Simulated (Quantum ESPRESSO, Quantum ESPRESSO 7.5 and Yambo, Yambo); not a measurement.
# Quasiparticle gap of Cu2O (Cuprite) in Yambo

Wanted: ground state, empty states, screening and self-energy for Cu2O (Cuprite).

Program: Quantum ESPRESSO 7.5 and Yambo 5.3.0. Level of theory: LDA and many-body steps on it, plane waves. Results are calculated unless marked as measured.

The database entry behind the starting cell differs from later determinations by our own check (0.1 to 0.3 % short, probably kX units), so it need not match the best structure at ambient conditions.

In doubt: a PseudoDojo file used here is known to give poor structures and forces, which bears on pressures, cells, forces and phonons.

**1. The structure**

Symmetry: Pn-3m, No. 224, cubic system. The conventional cell has a = 4.260 Å, b = 4.260 Å, c = 4.260 Å, α = 90.00°, β = 90.00°, γ = 90.00°. Cu has 2 O at 1.84 Å nearest. Nearest to O lie 4 Cu at 1.84 Å. Farther neighbours and most contacts between anions are not listed.

The cell and positions come from the Crystallography Open Database and are kept as given unless a step says otherwise.

**2. Ground state**

This step: Quantum ESPRESSO 7.5; DFT, LDA, plane waves, norm-conserving pseudopotentials.

The ground-state density comes first.

Contents of pw.in:

```
&control
  calculation = 'scf'
  prefix = 'x'
  outdir = 'o'
  pseudo_dir = 'pseudo'
/
&system
  ibrav = 0
  nat = 6
  ntyp = 2
  ecutwfc = 76.0
  nbnd = 51
  force_symmorphic = .true.
/
&electrons
  conv_thr = 1e-10
  electron_maxstep = 80
  mixing_beta = 0.5
/
ATOMIC_SPECIES
  Cu 63.546 Cu.upf
  O 15.999 O.upf
CELL_PARAMETERS angstrom
  4.2600000000 0.0000000000 0.0000000000
  0.0000000000 4.2600000000 0.0000000000
  0.0000000000 0.0000000000 4.2600000000
ATOMIC_POSITIONS crystal
  Cu 0.2500000000 0.2500000000 0.2500000000
  Cu 0.2500000000 0.7500000000 0.7500000000
  Cu 0.7500000000 0.7500000000 0.2500000000
  Cu 0.7500000000 0.2500000000 0.7500000000
  O 0.0000000000 0.0000000000 0.0000000000
  O 0.5000000000 0.5000000000 0.5000000000
K_POINTS automatic
  6 6 6 0 0 0
```

On the command line:

```bash
$ OMP_NUM_THREADS=1 mpirun -n 8 pw.x -nk 8 -in pw.in > pw.out
```

Output:

```text
Program PWSCF v.7.5 starts

     This program is part of the open-source Quantum ESPRESSO suite
     for quantum simulation of materials; please cite
         "P. Giannozzi et al., J. Phys.:Condens. Matter 21 395502 (2009);
         "P. Giannozzi et al., J. Phys.:Condens. Matter 29 465901 (2017);
         "P. Giannozzi et al., J. Chem. Phys. 152 154105 (2020);
     in publications or presentations arising from this work. More details at
     Message from routine setup:
     using ibrav=0 with symmetry is DISCOURAGED, use correct ibrav instead

     G-vector sticks info

     bravais-lattice index     =            0
     lattice parameter (alat)  =       8.0502  a.u.
     unit-cell volume          =     521.7055 (a.u.)^3
     number of atoms/cell      =            6
     number of atomic types    =            2
     number of electrons       =        88.00
     number of Kohn-Sham states=           51
     kinetic-energy cutoff     =      76.0000  Ry
     charge density cutoff     =     304.0000  Ry
     scf convergence threshold =      1.0E-10
     mixing beta               =       0.5000
     number of iterations used =            8  plain     mixing
     Exchange-correlation= SLA  PW   NOGX NOGC
                           (   1   4   0   0   0   0   0)

     celldm(1)=   8.050233  celldm(2)=   0.000000  celldm(3)=   0.000000
     celldm(4)=   0.000000  celldm(5)=   0.000000  celldm(6)=   0.000000

     crystal axes: (cart. coord. in units of alat)
               a(1) = (   1.000000   0.000000   0.000000 )
               a(2) = (   0.000000   1.000000   0.000000 )
               a(3) = (   0.000000   0.000000   1.000000 )

     reciprocal axes: (cart. coord. in units 2 pi/alat)
               b(1) = (  1.000000  0.000000  0.000000 )
               b(2) = (  0.000000  1.000000  0.000000 )
               b(3) = (  0.000000  0.000000  1.000000 )
     Pseudo is Norm-conserving + core correction, Zval = 19.0
     Generated using ONCVPSP code by D. R. Hamann
     Using radial grid of 1456 points,  6 beta functions with:
     Pseudo is Norm-conserving + core correction, Zval =  6.0
     Generated using ONCVPSP code by D. R. Hamann
     Using radial grid of  926 points,  5 beta functions with:
     Cu               19.00    63.54600     Cu( 1.00)
     O                 6.00    15.99900     O ( 1.00)

     24 Sym. Ops. (no inversion) found

   Cartesian axes

     site n.     atom                  positions (alat units)
         1        Cu     tau(   1) = (   0.2500000   0.2500000   0.2500000  )
         2        Cu     tau(   2) = (   0.2500000   0.7500000   0.7500000  )
         3        Cu     tau(   3) = (   0.7500000   0.7500000   0.2500000  )
         4        Cu     tau(   4) = (   0.7500000   0.2500000   0.7500000  )
         5        O      tau(   5) = (   0.0000000   0.0000000   0.0000000  )
         6        O      tau(   6) = (   0.5000000   0.5000000   0.5000000  )

     number of k points=    20
                       cart. coord. in units 2pi/alat
        k(    1) = (   0.0000000   0.0000000   0.0000000), wk =   0.0092593
        k(    2) = (   0.0000000   0.0000000   0.1666667), wk =   0.0555556
        k(    3) = (   0.0000000   0.0000000   0.3333333), wk =   0.0555556
        k(    4) = (   0.0000000   0.0000000  -0.5000000), wk =   0.0277778
        k(    5) = (   0.0000000   0.1666667   0.1666667), wk =   0.1111111
        k(    6) = (   0.0000000   0.1666667   0.3333333), wk =   0.2222222
        k(    7) = (   0.0000000   0.1666667  -0.5000000), wk =   0.1111111
        k(    8) = (   0.0000000   0.3333333   0.3333333), wk =   0.1111111
        k(    9) = (   0.0000000   0.3333333  -0.5000000), wk =   0.1111111
        k(   10) = (   0.0000000  -0.5000000  -0.5000000), wk =   0.0277778
     [... 8 further rows ...]
        k(   19) = (   0.3333333  -0.5000000  -0.5000000), wk =   0.0555556
        k(   20) = (  -0.5000000  -0.5000000  -0.5000000), wk =   0.0092593

     Dense  grid:    46753 G-vectors     FFT dimensions: (  45,  45,  45)

     Initial potential from superposition of free atoms

     starting charge      87.9991, renormalised to      88.0000
     Starting wfcs are   48 randomized atomic wfcs +    3 random wfcs

     per-process dynamical memory:    48.9 Mb

     Self-consistent Calculation

     iteration #  1     ecut=    76.00 Ry     beta= 0.50

     total energy              =   -1580.60200179 Ry
     estimated scf accuracy    <       1.99566475 Ry

     iteration #  2     ecut=    76.00 Ry     beta= 0.50

     total energy              =   -1581.23538252 Ry
     estimated scf accuracy    <       1.98346212 Ry

     iteration #  3     ecut=    76.00 Ry     beta= 0.50

     total energy              =   -1581.51176586 Ry
     estimated scf accuracy    <       0.03048582 Ry

     iteration #  4     ecut=    76.00 Ry     beta= 0.50

     total energy              =   -1581.52299944 Ry
     estimated scf accuracy    <       0.00612173 Ry

     iteration #  5     ecut=    76.00 Ry     beta= 0.50

     total energy              =   -1581.52228881 Ry
     estimated scf accuracy    <       0.00218449 Ry

     iteration #  6     ecut=    76.00 Ry     beta= 0.50

     total energy              =   -1581.52282537 Ry
     estimated scf accuracy    <       0.00017666 Ry

     iteration #  7     ecut=    76.00 Ry     beta= 0.50

     total energy              =   -1581.52282398 Ry
     estimated scf accuracy    <       0.00004795 Ry

     iteration #  8     ecut=    76.00 Ry     beta= 0.50

     total energy              =   -1581.52282751 Ry
     estimated scf accuracy    <       0.00000382 Ry

     iteration #  9     ecut=    76.00 Ry     beta= 0.50

     total energy              =   -1581.52282733 Ry
     estimated scf accuracy    <       0.00000120 Ry

     iteration # 10     ecut=    76.00 Ry     beta= 0.50

     total energy              =   -1581.52282741 Ry
     estimated scf accuracy    <       0.00000024 Ry

     iteration # 11     ecut=    76.00 Ry     beta= 0.50

     total energy              =   -1581.52282747 Ry
     estimated scf accuracy    <       0.00000002 Ry

     iteration # 12     ecut=    76.00 Ry     beta= 0.50

     End of self-consistent calculation

          k = 0.0000 0.0000 0.0000 (  5743 PWs)   bands (ev):

  -100.3338-100.3320-100.3320-100.3320 -58.3727 -58.3586 -58.3586 -58.3586
   -58.0867 -58.0867 -58.0781 -58.0781 -58.0781 -58.0769 -58.0769 -58.0769
    -8.9773  -8.1769   3.5452   3.5452   3.5452   6.0066   6.0220   6.0220
     6.0220   7.9400   7.9400   8.0238   8.0238   8.0238   8.9665   8.9665
     9.0709   9.0709   9.0709   9.2065   9.2065   9.2065   9.4654   9.4654
     9.4654  10.9200  10.9200  10.9200  11.4279  12.1139  12.1139  18.7375
    18.7375  18.7375  20.1468

          k = 0.0000 0.0000 0.1667 (  5823 PWs)   bands (ev):

  -100.3336-100.3322-100.3321-100.3321 -58.3735 -58.3599 -58.3598 -58.3598
   -58.0881 -58.0876 -58.0800 -58.0800 -58.0797 -58.0774 -58.0774 -58.0771
    -8.9234  -8.2299   3.6182   3.6474   3.6474   5.4389   5.7604   5.7604
     6.4489   7.9883   8.0207   8.0999   8.2299   8.2299   8.9505   8.9868
     9.0090   9.1025   9.1025   9.1074   9.2626   9.2626   9.3217   9.4333
     9.4333  10.0570  10.8472  10.8472  11.6668  12.5596  13.0294  18.3038
    18.6012  18.6013  18.8595

          k = 0.0000 0.0000 0.3333 (  5810 PWs)   bands (ev):

  -100.3333-100.3325-100.3321-100.3321 -58.3702 -58.3626 -58.3598 -58.3598
   -58.0858 -58.0851 -58.0815 -58.0799 -58.0799 -58.0791 -58.0774 -58.0774
    -8.7761  -8.3752   3.8465   3.9210   3.9210   4.7977   5.2478   5.2478
     6.9019   7.9072   8.1394   8.3841   8.5826   8.5826   8.7558   8.8333
     8.9076   9.0427   9.0544   9.0544   9.1990   9.2083   9.3550   9.3550
     9.5418   9.5418  10.6534  10.6534  12.3202  13.6294  13.6496  16.9094
    18.3265  18.3265  18.5281

          k = 0.0000 0.0000-0.5000 (  5846 PWs)   bands (ev):

     [... further k-points ...]

     highest occupied, lowest unoccupied level (ev):    10.9200   11.4279

!    total energy              =   -1581.52282747 Ry
     estimated scf accuracy    <          6.3E-11 Ry

     The total energy is the sum of the following terms:
     one-electron contribution =   -1037.38175680 Ry
     hartree contribution      =     556.76734971 Ry
     xc contribution           =    -200.53097989 Ry
     ewald contribution        =    -900.37744048 Ry

     convergence has been achieved in  12 iterations

     XML data file, charge density, pseudopotentials, collected wavefunctions

=------------------------------------------------------------------------------=
   JOB DONE.
=------------------------------------------------------------------------------=
```

It took 19 s on 8 MPI ranks of Arm Neoverse V1, shared host; peak memory 0.8 GiB.

This step gave:

* total energy: -21517.7143 eV
* gap: 0.5079 eV
* k of the valence top: 0, 0, 0
* k of the conduction bottom: 0, 0, 0
* least direct gap: 0.5079 eV

The gap is direct, at Γ.

**3. Bands along the symmetry lines**

The cheap functional maps the bands first; the places of the edges decide which points the dearer methods must see.

Contents of pw.in:

```
&control
  calculation = 'bands'
  prefix = 'x'
  outdir = 'o'
  pseudo_dir = 'pseudo'
/
&system
  ibrav = 0
  nat = 6
  ntyp = 2
  ecutwfc = 76.0
  nbnd = 50
  force_symmorphic = .true.
/
&electrons
  conv_thr = 1e-9
  electron_maxstep = 80
  diago_full_acc = .true.
  diago_thr_init = 5e-6
/
ATOMIC_SPECIES
  Cu 63.546 Cu.upf
  O 15.999 O.upf
CELL_PARAMETERS angstrom
  4.2600000000 0.0000000000 0.0000000000
  0.0000000000 4.2600000000 0.0000000000
  0.0000000000 0.0000000000 4.2600000000
ATOMIC_POSITIONS crystal
  Cu 0.2500000000 0.2500000000 0.2500000000
  Cu 0.2500000000 0.7500000000 0.7500000000
  Cu 0.7500000000 0.7500000000 0.2500000000
  Cu 0.7500000000 0.2500000000 0.7500000000
  O 0.0000000000 0.0000000000 0.0000000000
  O 0.5000000000 0.5000000000 0.5000000000
K_POINTS crystal
  50
  0.00000000 0.00000000 0.00000000 1
  0.00000000 0.06250000 0.00000000 1
  0.00000000 0.12500000 0.00000000 1
  0.00000000 0.18750000 0.00000000 1
  0.00000000 0.25000000 0.00000000 1
  0.00000000 0.31250000 0.00000000 1
  0.00000000 0.37500000 0.00000000 1
  0.00000000 0.43750000 0.00000000 1
  0.00000000 0.50000000 0.00000000 1
  0.06250000 0.50000000 0.00000000 1
  0.12500000 0.50000000 0.00000000 1
  0.18750000 0.50000000 0.00000000 1
  0.25000000 0.50000000 0.00000000 1
  0.31250000 0.50000000 0.00000000 1
  0.37500000 0.50000000 0.00000000 1
  0.43750000 0.50000000 0.00000000 1
  0.50000000 0.50000000 0.00000000 1
  0.43750000 0.43750000 0.00000000 1
  0.37500000 0.37500000 0.00000000 1
  0.31250000 0.31250000 0.00000000 1
  0.25000000 0.25000000 0.00000000 1
  0.18750000 0.18750000 0.00000000 1
  0.12500000 0.12500000 0.00000000 1
  0.06250000 0.06250000 0.00000000 1
  0.00000000 0.00000000 0.00000000 1
  0.06250000 0.06250000 0.06250000 1
  0.12500000 0.12500000 0.12500000 1
  0.18750000 0.18750000 0.18750000 1
  0.25000000 0.25000000 0.25000000 1
  0.31250000 0.31250000 0.31250000 1
  0.37500000 0.37500000 0.37500000 1
  0.43750000 0.43750000 0.43750000 1
  0.50000000 0.50000000 0.50000000 1
  0.43750000 0.50000000 0.43750000 1
  0.37500000 0.50000000 0.37500000 1
  0.31250000 0.50000000 0.31250000 1
  0.25000000 0.50000000 0.25000000 1
  0.18750000 0.50000000 0.18750000 1
  0.12500000 0.50000000 0.12500000 1
  0.06250000 0.50000000 0.06250000 1
  0.00000000 0.50000000 0.00000000 1
  0.50000000 0.50000000 0.50000000 1
  0.50000000 0.50000000 0.43750000 1
  0.50000000 0.50000000 0.37500000 1
  0.50000000 0.50000000 0.31250000 1
  0.50000000 0.50000000 0.25000000 1
  0.50000000 0.50000000 0.18750000 1
  0.50000000 0.50000000 0.12500000 1
  0.50000000 0.50000000 0.06250000 1
  0.50000000 0.50000000 0.00000000 1
```

Output:

```text
[banner, memory and clock lines left out]
Program PWSCF v.7.5 starts

     Atomic positions and unit cell read from directory:
     o/x.save/

     Message from routine setup:
     using ibrav=0 with symmetry is DISCOURAGED, use correct ibrav instead

     G-vector sticks info

     bravais-lattice index     =            0
     lattice parameter (alat)  =       8.0502  a.u.
     unit-cell volume          =     521.7055 (a.u.)^3
     number of atoms/cell      =            6
     number of atomic types    =            2
     number of electrons       =        88.00
     number of Kohn-Sham states=           50
     kinetic-energy cutoff     =      76.0000  Ry
     charge density cutoff     =     304.0000  Ry
     Exchange-correlation= SLA  PW   NOGX NOGC
                           (   1   4   0   0   0   0   0)

     celldm(1)=   8.050233  celldm(2)=   0.000000  celldm(3)=   0.000000
     celldm(4)=   0.000000  celldm(5)=   0.000000  celldm(6)=   0.000000

     crystal axes: (cart. coord. in units of alat)
               a(1) = (   1.000000   0.000000   0.000000 )
               a(2) = (   0.000000   1.000000   0.000000 )
               a(3) = (   0.000000   0.000000   1.000000 )

     reciprocal axes: (cart. coord. in units 2 pi/alat)
               b(1) = (  1.000000  0.000000  0.000000 )
               b(2) = (  0.000000  1.000000  0.000000 )
               b(3) = (  0.000000  0.000000  1.000000 )
     Pseudo is Norm-conserving + core correction, Zval = 19.0
     Generated using ONCVPSP code by D. R. Hamann
     Using radial grid of 1456 points,  6 beta functions with:
     Pseudo is Norm-conserving + core correction, Zval =  6.0
     Generated using ONCVPSP code by D. R. Hamann
     Using radial grid of  926 points,  5 beta functions with:
     Cu               19.00    63.54600     Cu( 1.00)
     O                 6.00    15.99900     O ( 1.00)

     24 Sym. Ops. (no inversion) found

   Cartesian axes

     site n.     atom                  positions (alat units)
         1        Cu     tau(   1) = (   0.2500000   0.2500000   0.2500000  )
         2        Cu     tau(   2) = (   0.2500000   0.7500000   0.7500000  )
         3        Cu     tau(   3) = (   0.7500000   0.7500000   0.2500000  )
         4        Cu     tau(   4) = (   0.7500000   0.2500000   0.7500000  )
         5        O      tau(   5) = (   0.0000000   0.0000000   0.0000000  )
         6        O      tau(   6) = (   0.5000000   0.5000000   0.5000000  )

     number of k points=    50
                       cart. coord. in units 2pi/alat
        k(    1) = (   0.0000000   0.0000000   0.0000000), wk =   0.0400000
        k(    2) = (   0.0000000   0.0625000   0.0000000), wk =   0.0400000
        k(    3) = (   0.0000000   0.1250000   0.0000000), wk =   0.0400000
[...]
[... 38 further rows ...]
        k(   49) = (   0.5000000   0.5000000   0.0625000), wk =   0.0400000
        k(   50) = (   0.5000000   0.5000000   0.0000000), wk =   0.0400000

     Dense  grid:    46753 G-vectors     FFT dimensions: (  45,  45,  45)

     The potential is recalculated from file :
     o/x.save/charge-density

     Starting wfcs are   48 randomized atomic wfcs +    2 random wfcs

     Band Structure Calculation

     End of band structure calculation

          k = 0.0000 0.0000 0.0000 (  5743 PWs)   bands (ev):

  -100.3338-100.3320-100.3320-100.3320 -58.3728 -58.3587 -58.3587 -58.3587
   -58.0868 -58.0868 -58.0782 -58.0782 -58.0782 -58.0770 -58.0770 -58.0770
    -8.9773  -8.1769   3.5452   3.5452   3.5452   6.0066   6.0220   6.0220
     6.0220   7.9400   7.9400   8.0238   8.0238   8.0238   8.9664   8.9664
[...]
18.7375  18.7375

          k = 0.0000 0.0625 0.0000 (  5823 PWs)   bands (ev):

  -100.3338-100.3321-100.3321-100.3321 -58.3738 -58.3598 -58.3598 -58.3596
[...]
18.7163  18.7163

          k = 0.0000 0.1250 0.0000 (  5823 PWs)   bands (ev):

  -100.3337-100.3322-100.3321-100.3321 -58.3737 -58.3599 -58.3599 -58.3596
[...]
18.6575  18.6575

[...]
k = 0.5000 0.5000 0.0625 (  5860 PWs)   bands (ev):

  -100.3326-100.3326-100.3325-100.3325 -58.3693 -58.3661 -58.3599 -58.3599
[...]
17.3186  17.3186

          k = 0.5000 0.5000 0.0000 (  5856 PWs)   bands (ev):

  -100.3326-100.3326-100.3325-100.3325 -58.3678 -58.3678 -58.3597 -58.3597
[...]
8.7550   8.7550   9.0457   9.0457   9.1068   9.1068   9.4841   9.4841
     9.7343   9.7343  10.2510  10.2510  12.8115  12.8115  14.7167  14.7167
    17.6160  17.6160

     XML data file, pseudopotentials, collected wavefunctions
```

Run time: 8.6 s. Hardware: 8 MPI ranks; peak memory 0.66 GiB; 68 s of CPU time.

This step gave:

- gap: 0.5079 eV
- k of the valence top: 0, 0, 0
- k of the conduction bottom: 0, 0, 0
- least direct gap: 0.5079 eV

The gap is 0.508 eV, as in the run before at this level.

The electronic bands at the labelled points (eV, zero at the top of the highest filled band):

| point | band 41 | band 42 | band 43 | band 44 | band 45 | band 46 | band 47 | band 48 |
| --- | --- | --- | --- | --- | --- | --- | --- | --- |
| Γ | -1.45 | 0.00 | 0.00 | 0.00 | 0.51 | 1.19 | 1.19 | 7.82 |
| halfway | -1.50 | -1.36 | -0.16 | -0.16 | 1.03 | 2.13 | 2.56 | 6.96 |
| X | -1.17 | -1.17 | -0.42 | -0.42 | 2.23 | 2.23 | 4.21 | 4.21 |
| halfway | -1.22 | -1.22 | -0.56 | -0.56 | 2.21 | 2.21 | 3.87 | 3.87 |
| M | -1.19 | -1.19 | -0.67 | -0.67 | 1.89 | 1.89 | 3.80 | 3.80 |
| halfway | -1.46 | -1.21 | -0.57 | -0.30 | 1.44 | 2.51 | 3.13 | 5.35 |
| Γ | -1.45 | 0.00 | 0.00 | 0.00 | 0.51 | 1.19 | 1.19 | 7.82 |
| halfway | -1.47 | -0.84 | -0.84 | -0.50 | 1.83 | 3.12 | 3.12 | 4.57 |
| R | -1.05 | -0.54 | -0.54 | -0.54 | 2.40 | 2.40 | 2.40 | 4.81 |
| halfway | -1.23 | -1.07 | -0.73 | -0.57 | 2.28 | 2.86 | 3.05 | 4.44 |
| X | -1.17 | -1.17 | -0.42 | -0.42 | 2.23 | 2.23 | 4.21 | 4.21 |
| jump to R | -1.05 | -0.54 | -0.54 | -0.54 | 2.40 | 2.40 | 2.40 | 4.81 |
| halfway | -0.93 | -0.93 | -0.91 | -0.58 | 1.74 | 3.25 | 3.25 | 3.45 |
| M | -1.19 | -1.19 | -0.67 | -0.67 | 1.89 | 1.89 | 3.80 | 3.80 |

[end of part 1 of 3]

[Paths, hosts, dates, memory and timing lines, banners, echoed tables and standing remarks are left out of the program output.]

[Logs are printed without paths, hosts, clocks, repeated set-up lines and the standing remarks that a program may print on its own settings, such as how far it seeks lower states.]

[Runs of the session that timed out or met a known fault of the program may be left out.]

[Hosts, paths, dates, database ids (printed as entryN), source tags and the programs' standing remarks are cut or masked in the printed files.]
